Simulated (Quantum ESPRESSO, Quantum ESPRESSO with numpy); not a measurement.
# Strain and the band edges of AgI, part 2 of 2

Wanted: volume and shear deformation potentials of AgI, with elastic constants from the same runs.

Quantum ESPRESSO 7.5; DFT PBE, scalar-relativistic, plane waves, PseudoDojo norm-conserving pseudopotentials, table sr-pbe-0.4.1-standard.

So far. Step 6 (Ground state of the strained cell: uniform, -1 %): The run ends at a pressure of 3.49 GPa. Step 8 (Ground state of the strained cell: along z, +1 %): The run ends at a pressure of 1.89 GPa.

The database entry behind the starting cell differs from later determinations by our own check (about 0.3 % short), so it need not match the best structure at ambient conditions.

## (10) Ground state of the strained cell: along z, -1 %

The opposite sign, so that central differences cancel the even orders.

The cell differs from the one that the last finished run ended in (a 4.600 → 4.554 Å, b 4.600 → 4.554 Å, α 60.2 → 59.8°, β 60.2 → 59.8°, γ 59.7 → 60.3°).

Input file scf.in:

```
&control
   calculation = 'scf'
   prefix = 'x'
   outdir = './tmp'
   pseudo_dir = './pseudo'
   tprnfor = .true.
   tstress = .true.
/
&system
   ibrav = 0
   nat = 2
   ntyp = 2
   ecutwfc = 82.0
   occupations = 'fixed'
   nbnd = 15
/
&electrons
   conv_thr = 1.0d-10
   mixing_beta = 0.7
   electron_maxstep = 100
/
ATOMIC_SPECIES
 Ag    107.8682  Ag.upf
 I     126.9045  I.upf
CELL_PARAMETERS angstrom
     0.000000000    3.236500000    3.204135000
     3.236500000    0.000000000    3.204135000
     3.236500000    3.236500000    0.000000000
ATOMIC_POSITIONS crystal
 Ag     0.000000000   0.000000000   0.000000000
 I      0.750000000   0.750000000   0.750000000
K_POINTS automatic
 6 6 6 0 0 0
```

Command:

```console
OMP_NUM_THREADS=1 mpirun -n 4 pw.x -nk 4 -in scf.in > scf.out
```

The program printed:

```text
[banner, memory and clock lines left out]
Program PWSCF v.7.5

     Message from routine setup:
     using ibrav=0 with symmetry is DISCOURAGED, use correct ibrav instead

     G-vector sticks info

     bravais-lattice index     =            0
     lattice parameter (alat)  =       8.6063  a.u.
     unit-cell volume          =     452.9900 (a.u.)^3
     number of atoms/cell      =            2
     number of atomic types    =            2
     number of electrons       =        26.00
[...]
atom    2 type  2   force =     0.00000000    0.00000000    0.00000000

     Total force =     0.000000     Total SCF correction =     0.000000

     Computing stress (Cartesian axis) and pressure

          total   stress  (Ry/bohr**3)                   (kbar)     P=       26.46
   0.00017908  -0.00000000   0.00000000           26.34       -0.00        0.00
  -0.00000000   0.00017908   0.00000000           -0.00       26.34        0.00
   0.00000000   0.00000000   0.00018148            0.00        0.00       26.70

     XML data file, charge density, pseudopotentials, collected wavefunctions
[key lines of the parts left out:]
!    total energy              =    -335.94867078 Ry
convergence has been achieved in  10 iterations
```

Elapsed: 13 s, on 4 MPI ranks of Arm Neoverse V2, shared host; peak memory 0.27 GiB.

The run ends at a pressure of 2.65 GPa.

## (11) Strained cell: along z, -1 %

Input file bands.in:

```
&control
  verbosity = 'high'
   calculation = 'bands'
   prefix = 'x'
   outdir = './tmp'
   pseudo_dir = './pseudo'
/
&system
  nbnd = 21
   ibrav = 0
   nat = 2
   ntyp = 2
   ecutwfc = 82.0
   occupations = 'fixed'
/
&electrons
  diago_full_acc = .true.
  diago_thr_init = 1.0d-9
   conv_thr = 1.0d-10
   mixing_beta = 0.7
   electron_maxstep = 100
/
ATOMIC_SPECIES
 Ag    107.8682  Ag.upf
 I     126.9045  I.upf
CELL_PARAMETERS angstrom
     0.000000000    3.236500000    3.204135000
     3.236500000    0.000000000    3.204135000
     3.236500000    3.236500000    0.000000000
ATOMIC_POSITIONS crystal
 Ag     0.000000000   0.000000000   0.000000000
 I      0.750000000   0.750000000   0.750000000
K_POINTS crystal
 2
   0.000000000  0.000000000  0.000000000 1
   0.000000000  0.000000000  0.000000000 1
```

Command:

```console
OMP_NUM_THREADS=1 mpirun -n 4 pw.x -nk 4 -in bands.in > bands.out
```

The program printed:

```text
[banner, memory and clock lines left out]
Program PWSCF v.7.5

     Atomic positions and unit cell read from directory:
     ./tmp/x.save/

     Message from routine setup:
     using ibrav=0 with symmetry is DISCOURAGED, use correct ibrav instead

     Message from routine divide_et_impera:
     suboptimal parallelization: some nodes have no k-points

     G-vector sticks info

     bravais-lattice index     =            0
     lattice parameter (alat)  =       8.6063  a.u.
     unit-cell volume          =     452.9900 (a.u.)^3
     number of atoms/cell      =            2
[...]
ethr =  1.00E-09,  avg # of iterations = 32.0

     End of band structure calculation

          k = 0.0000 0.0000 0.0000 (  5713 PWs)   bands (ev):

   -84.7503 -48.2613 -48.2608 -48.2608  -7.0153   1.5786   1.5786   1.5842
     2.7631   2.7720   5.9104   5.9104   5.9285   7.2550  11.6515  11.6515
    11.6668  14.9959  16.0307  16.1504  17.0728

          k = 0.0000 0.0000 0.0000 (  5713 PWs)   bands (ev):

   -84.7503 -48.2613 -48.2608 -48.2608  -7.0153   1.5786   1.5786   1.5842
     2.7631   2.7720   5.9104   5.9104   5.9285   7.2550  11.6515  11.6515
    11.6668  14.9959  16.0307  16.1504  17.0728

     XML data file, pseudopotentials, collected wavefunctions
```

Elapsed: 1.6 s, on 4 MPI ranks; peak memory 0.27 GiB.

From the highest filled level of the list; bands 1 to 13 are filled. Levels at the listed points:

| k1 | k2 | k3 | band 11 (eV) | band 12 (eV) | band 13 (eV) | band 14 (eV) | band 15 (eV) | band 16 (eV) |
| --- | --- | --- | --- | --- | --- | --- | --- | --- |
| 0 | 0 | 0 | -0.0181 | -0.0181 | 0 | 1.327 | 5.723 | 5.723 |
| 0 | 0 | 0 | -0.0181 | -0.0181 | 0 | 1.327 | 5.723 | 5.723 |

## (12) Ground state of the strained cell: shear along [111], +1 %

A shear along [111] gives the trigonal potential and C44. The ions follow it, since the sublattices can shift against each other.

The cell differs from the one that the last finished run ended in (a 4.554 → 4.623 Å, b 4.554 → 4.623 Å, c 4.577 → 4.623 Å, α 59.8 → 58.7°, β 59.8 → 58.7°, γ 60.3 → 58.7°).

Input file relax.in:

```
&control
   calculation = 'relax'
   prefix = 'x'
   outdir = './tmp'
   pseudo_dir = './pseudo'
   tprnfor = .true.
   tstress = .true.
   forc_conv_thr = 1.5d-04
   etot_conv_thr = 1.0d-06
   nstep = 40
/
&system
   ibrav = 0
   nat = 2
   ntyp = 2
   ecutwfc = 82.0
   occupations = 'fixed'
   nbnd = 15
/
&electrons
   conv_thr = 1.0d-10
   mixing_beta = 0.7
   electron_maxstep = 100
/
&ions
/
ATOMIC_SPECIES
 Ag    107.8682  Ag.upf
 I     126.9045  I.upf
CELL_PARAMETERS angstrom
     0.064730000    3.268865000    3.268865000
     3.268865000    0.064730000    3.268865000
     3.268865000    3.268865000    0.064730000
ATOMIC_POSITIONS crystal
 Ag     0.000000000   0.000000000   0.000000000
 I      0.750000000   0.750000000   0.750000000
K_POINTS automatic
 6 6 6 0 0 0
```

Command:

```console
OMP_NUM_THREADS=1 mpirun -n 4 pw.x -nk 4 -in relax.in > relax.out
```

The program printed:

```text
[banner, memory and clock lines left out]
Program PWSCF v.7.5

     Message from routine setup:
     using ibrav=0 with symmetry is DISCOURAGED, use correct ibrav instead

     G-vector sticks info

     bravais-lattice index     =            0
     lattice parameter (alat)  =       8.7368  a.u.
     unit-cell volume          =     457.4293 (a.u.)^3
     number of atoms/cell      =            2
     number of atomic types    =            2
     number of electrons       =        26.00
[...]
Gradient error          =      4.6E-06 Ry/Bohr

     bfgs converged in   7 scf cycles and   6 bfgs steps
     (criteria: energy <  1.0E-06 Ry, force <  1.5E-04 Ry/Bohr)

     End of BFGS Geometry Optimization

     Final energy             =    -335.9493053607 Ry

     File ./tmp/x.bfgs deleted, as requested
Begin final coordinates

ATOMIC_POSITIONS (crystal)
Ag              -0.0028261004       -0.0028261004       -0.0028261004
I                0.7528261004        0.7528261004        0.7528261004
End final coordinates

     XML data file, charge density, pseudopotentials, collected wavefunctions
[key lines of the parts left out:]
!    total energy              =    -335.94930536 Ry
convergence has been achieved in   6 iterations
```

It took 79 s on 4 MPI ranks; peak memory 0.27 GiB; 5.3 min of CPU time.

The relaxation ends 2.6 meV an atom lower, with a largest force of 2.0e-4 eV/Å.

## (13) Strained cell: shear along [111], +1 %

Edit bands.in of step 11 so:

```diff
@@ -26,8 +26,8 @@
 CELL_PARAMETERS angstrom
-     0.000000000    3.236500000    3.204135000
-     3.236500000    0.000000000    3.204135000
-     3.236500000    3.236500000    0.000000000
+     0.064730000    3.268865000    3.268865000
+     3.268865000    0.064730000    3.268865000
+     3.268865000    3.268865000    0.064730000
 ATOMIC_POSITIONS crystal
- Ag     0.000000000   0.000000000   0.000000000
- I      0.750000000   0.750000000   0.750000000
+ Ag    -0.002826100  -0.002826100  -0.002826100
+ I      0.752826100   0.752826100   0.752826100
 K_POINTS crystal
```

Command:

```console
OMP_NUM_THREADS=1 mpirun -n 4 pw.x -nk 4 -in bands.in > bands.out
```

The program printed:

```text
[banner, memory and clock lines left out]
Program PWSCF v.7.5

     Atomic positions and unit cell read from directory:
     ./tmp/x.save/

     Message from routine setup:
     using ibrav=0 with symmetry is DISCOURAGED, use correct ibrav instead

     Message from routine divide_et_impera:
     suboptimal parallelization: some nodes have no k-points

     G-vector sticks info

     bravais-lattice index     =            0
     lattice parameter (alat)  =       8.7368  a.u.
     unit-cell volume          =     457.4293 (a.u.)^3
     number of atoms/cell      =            2
[...]
ethr =  1.00E-09,  avg # of iterations = 34.0

     End of band structure calculation

          k = 0.0000 0.0000 0.0000 (  5757 PWs)   bands (ev):

   -84.8452 -48.3594 -48.3540 -48.3540  -7.0929   1.4494   1.5415   1.5415
     2.6766   2.6766   5.7508   5.7850   5.7850   7.1106  11.3525  11.6471
    11.6471  14.8506  15.9330  15.9330  16.9169

          k = 0.0000 0.0000 0.0000 (  5757 PWs)   bands (ev):

   -84.8452 -48.3594 -48.3540 -48.3540  -7.0929   1.4494   1.5415   1.5415
     2.6766   2.6766   5.7508   5.7850   5.7850   7.1106  11.3525  11.6471
    11.6471  14.8506  15.9330  15.9330  16.9169

     XML data file, pseudopotentials, collected wavefunctions
```

Elapsed: 1.9 s, on 4 MPI ranks; peak memory 0.27 GiB; 7.3 s of CPU time.

From the highest filled level of the list; bands 1 to 13 are filled. Levels at the listed points:

| k1 | k2 | k3 | band 11 (eV) | band 12 (eV) | band 13 (eV) | band 14 (eV) | band 15 (eV) | band 16 (eV) |
| --- | --- | --- | --- | --- | --- | --- | --- | --- |
| 0 | 0 | 0 | -0.0341 | 0 | 0 | 1.326 | 5.567 | 5.862 |
| 0 | 0 | 0 | -0.0341 | 0 | 0 | 1.326 | 5.567 | 5.862 |

## (14) Ground state of the strained cell: shear along [111], -1 %

The same strain reversed: the difference of the two runs gives the linear term.

The cell differs from the one that the last finished run ended in (a 4.623 → 4.532 Å, b 4.623 → 4.532 Å, c 4.623 → 4.532 Å, α 58.7 → 61.3°, β 58.7 → 61.3°, γ 58.7 → 61.3°).

Edit relax.in of step 12 so:

```diff
@@ -30,5 +30,5 @@
 CELL_PARAMETERS angstrom
-     0.064730000    3.268865000    3.268865000
-     3.268865000    0.064730000    3.268865000
-     3.268865000    3.268865000    0.064730000
+    -0.064730000    3.204135000    3.204135000
+     3.204135000   -0.064730000    3.204135000
+     3.204135000    3.204135000   -0.064730000
 ATOMIC_POSITIONS crystal
```

Command:

```console
OMP_NUM_THREADS=1 mpirun -n 4 pw.x -nk 4 -in relax.in > relax.out
```

The program printed:

```text
[banner, memory and clock lines left out]
Program PWSCF v.7.5

     Message from routine setup:
     using ibrav=0 with symmetry is DISCOURAGED, use correct ibrav instead

     G-vector sticks info

     bravais-lattice index     =            0
     lattice parameter (alat)  =       8.5638  a.u.
     unit-cell volume          =     457.4275 (a.u.)^3
     number of atoms/cell      =            2
     number of atomic types    =            2
     number of electrons       =        26.00
[...]
Gradient error          =      3.9E-06 Ry/Bohr

     bfgs converged in   7 scf cycles and   6 bfgs steps
     (criteria: energy <  1.0E-06 Ry, force <  1.5E-04 Ry/Bohr)

     End of BFGS Geometry Optimization

     Final energy             =    -335.9493053080 Ry

     File ./tmp/x.bfgs deleted, as requested
Begin final coordinates

ATOMIC_POSITIONS (crystal)
Ag               0.0030076274        0.0030076274        0.0030076274
I                0.7469923726        0.7469923726        0.7469923726
End final coordinates

     XML data file, charge density, pseudopotentials, collected wavefunctions
[key lines of the parts left out:]
!    total energy              =    -335.94930531 Ry
convergence has been achieved in   5 iterations
```

Elapsed: 61 s, on 4 MPI ranks; peak memory 0.27 GiB; 4 min of CPU time.

The relaxation ends 3.0 meV an atom lower, with a largest force of 1.8e-4 eV/Å.

## (15) Strained cell: shear along [111], -1 %

Edit bands.in of step 13 so:

```diff
@@ -26,8 +26,8 @@
 CELL_PARAMETERS angstrom
-     0.064730000    3.268865000    3.268865000
-     3.268865000    0.064730000    3.268865000
-     3.268865000    3.268865000    0.064730000
+    -0.064730000    3.204135000    3.204135000
+     3.204135000   -0.064730000    3.204135000
+     3.204135000    3.204135000   -0.064730000
 ATOMIC_POSITIONS crystal
- Ag    -0.002826100  -0.002826100  -0.002826100
- I      0.752826100   0.752826100   0.752826100
+ Ag     0.003007627   0.003007627   0.003007627
+ I      0.746992373   0.746992373   0.746992373
 K_POINTS crystal
```

Command:

```console
OMP_NUM_THREADS=1 mpirun -n 4 pw.x -nk 4 -in bands.in > bands.out
```

The program printed:

```text
[banner, memory and clock lines left out]
Program PWSCF v.7.5

     Atomic positions and unit cell read from directory:
     ./tmp/x.save/

     Message from routine setup:
     using ibrav=0 with symmetry is DISCOURAGED, use correct ibrav instead

     Message from routine divide_et_impera:
     suboptimal parallelization: some nodes have no k-points

     G-vector sticks info

     bravais-lattice index     =            0
     lattice parameter (alat)  =       8.5638  a.u.
     unit-cell volume          =     457.4275 (a.u.)^3
     number of atoms/cell      =            2
[...]
ethr =  1.00E-09,  avg # of iterations = 33.0

     End of band structure calculation

          k = 0.0000 0.0000 0.0000 (  5779 PWs)   bands (ev):

   -84.8450 -48.3575 -48.3575 -48.3518  -7.0928   1.4795   1.4795   1.5742
     2.6768   2.6768   5.7700   5.7700   5.7804   7.1112  11.4399  11.4399
    11.7674  14.8509  15.9313  15.9313  16.9659

          k = 0.0000 0.0000 0.0000 (  5779 PWs)   bands (ev):

   -84.8450 -48.3575 -48.3575 -48.3518  -7.0928   1.4795   1.4795   1.5742
     2.6768   2.6768   5.7700   5.7700   5.7804   7.1112  11.4399  11.4399
    11.7674  14.8509  15.9313  15.9313  16.9659

     XML data file, pseudopotentials, collected wavefunctions
```

The job ended after 1.7 s (4 MPI ranks; peak memory 0.27 GiB; 6.4 s of CPU time).

From the highest filled level of the list; bands 1 to 13 are filled. Levels at the listed points:

| k1 | k2 | k3 | band 11 (eV) | band 12 (eV) | band 13 (eV) | band 14 (eV) | band 15 (eV) | band 16 (eV) |
| --- | --- | --- | --- | --- | --- | --- | --- | --- |
| 0 | 0 | 0 | -0.0103 | -0.0103 | 0 | 1.331 | 5.66 | 5.66 |
| 0 | 0 | 0 | -0.0103 | -0.0103 | 0 | 1.331 | 5.66 | 5.66 |

## (16) Deformation potentials

Levels of different cells share no zero. Differences between bands need none; single edges are taken against the potential at the nuclei and a deep semicore band.

This step: DFT PBE, scalar-relativistic, plane waves, PseudoDojo norm-conserving pseudopotentials, table sr-pbe-0.4.1-standard (Quantum ESPRESSO with numpy post-processing).

This step gave:

| Item | Value |
| --- | --- |
| bulk modulus | 38 GPa |
| conduction volume potential | -4.117 eV, from the deepest semicore band |
| valence volume potential | -4.135 eV, from the deepest semicore band |
| C11 | 40.7 GPa |
| C12 | 36.6 GPa |
| C44 | 6.8 GPa |
| shear deformation potential b | -0.607 eV (Bir-Pikus, valence band at Γ) |
| shear deformation potential d | -0.428 eV (Bir-Pikus, valence band at Γ) |
| effective acoustic potentials | 4.12, 4.46 eV, electrons and holes, as the scattering model takes them: the volume part, with a shear part where a uniaxial potential or b and d were obtained; below cubic symmetry the r.m.s. over the strain directions that were run, each counted once |
| volume deformation potential of the gap | 0.018 eV, dE_gap/dlnV |
| pressure coefficient of the gap | -0.5 meV/GPa |

Central differences at +-0.01; hydro per unit volume strain; trig: xy = yz = xz; mean over a degenerate set; potential at the nuclei: smooth potential under a Gaussian of 0.2 Å, mean over atoms; neither reference gives absolute potentials. Deformation, by row:

| strain | band | point | kx (Å⁻¹) | ky (Å⁻¹) | kz (Å⁻¹) | dE/d(strain), from the electrostatic potential at the nuclei (eV) | the same from the deepest semicore band (eV) | lowest branch less the mean (eV) | highest branch less the mean (eV) |
| --- | --- | --- | --- | --- | --- | --- | --- | --- | --- |
| hydro | conduction | Γ | 0 | 0 | 0 | -3.796 | -4.117 | - | - |
| hydro | valence | Γ | 0 | 0 | 0 | -3.814 | -4.135 | 0 | 0 |
| zz | conduction | Γ | 0 | 0 | 0 | -3.792 | -4.115 | - | - |
| zz | valence | Γ | 0 | 0 | 0 | -3.809 | -4.132 | -1.215 | 0.607 |
| trig | conduction | Γ | 0 | 0 | 0 | -0.021 | -0.017 | - | - |
| trig | valence | Γ | 0 | 0 | 0 | 0.013 | 0.017 | -1.482 | 0.741 |

One per cent more volume, by uniform scaling, moves the gap of 1.34 eV by +0 meV.

## (17) Outcome

```
bulk modulus                            : 38 GPa
conduction volume potential             : -4.117 eV, from the deepest semicore band
valence volume potential                : -4.135 eV, from the deepest semicore band
C11                                     : 40.7 GPa
C12                                     : 36.6 GPa
C44                                     : 6.8 GPa
shear deformation potential b           : -0.607 eV (Bir-Pikus, valence band at Γ)
shear deformation potential d           : -0.428 eV (Bir-Pikus, valence band at Γ)
effective acoustic potentials           : 4.12, 4.46 eV, electrons and holes, as the scattering model takes them: the volume part, with a shear part where a uniaxial potential or b and d were obtained; below cubic symmetry the r.m.s. over the strain directions that were run, each counted once
volume deformation potential of the gap : 0.018 eV, dE_gap/dlnV
pressure coefficient of the gap         : -0.5 meV/GPa
```

**Reading.** The gap changes by 0.02 eV per unit of uniform volume strain, and by 0 meV per GPa of hydrostatic pressure. The gap hardly moves with uniform scaling of the cell. Differences between bands need no reference. Shifts of a single edge depend on the reference, and neither one used here is absolute. Spin–orbit coupling is left out, which can shift and split bands of the heavier elements.

[Launcher and loader lines and one remark on files are left out of these logs.]

[Logs are printed without paths, hosts, clocks, repeated set-up lines and the standing remarks that a program may print on its own settings, such as how far it seeks lower states.]

[Hosts, paths, dates, database ids (printed as entryN), source tags and the programs' standing remarks are cut or masked in the printed files.]
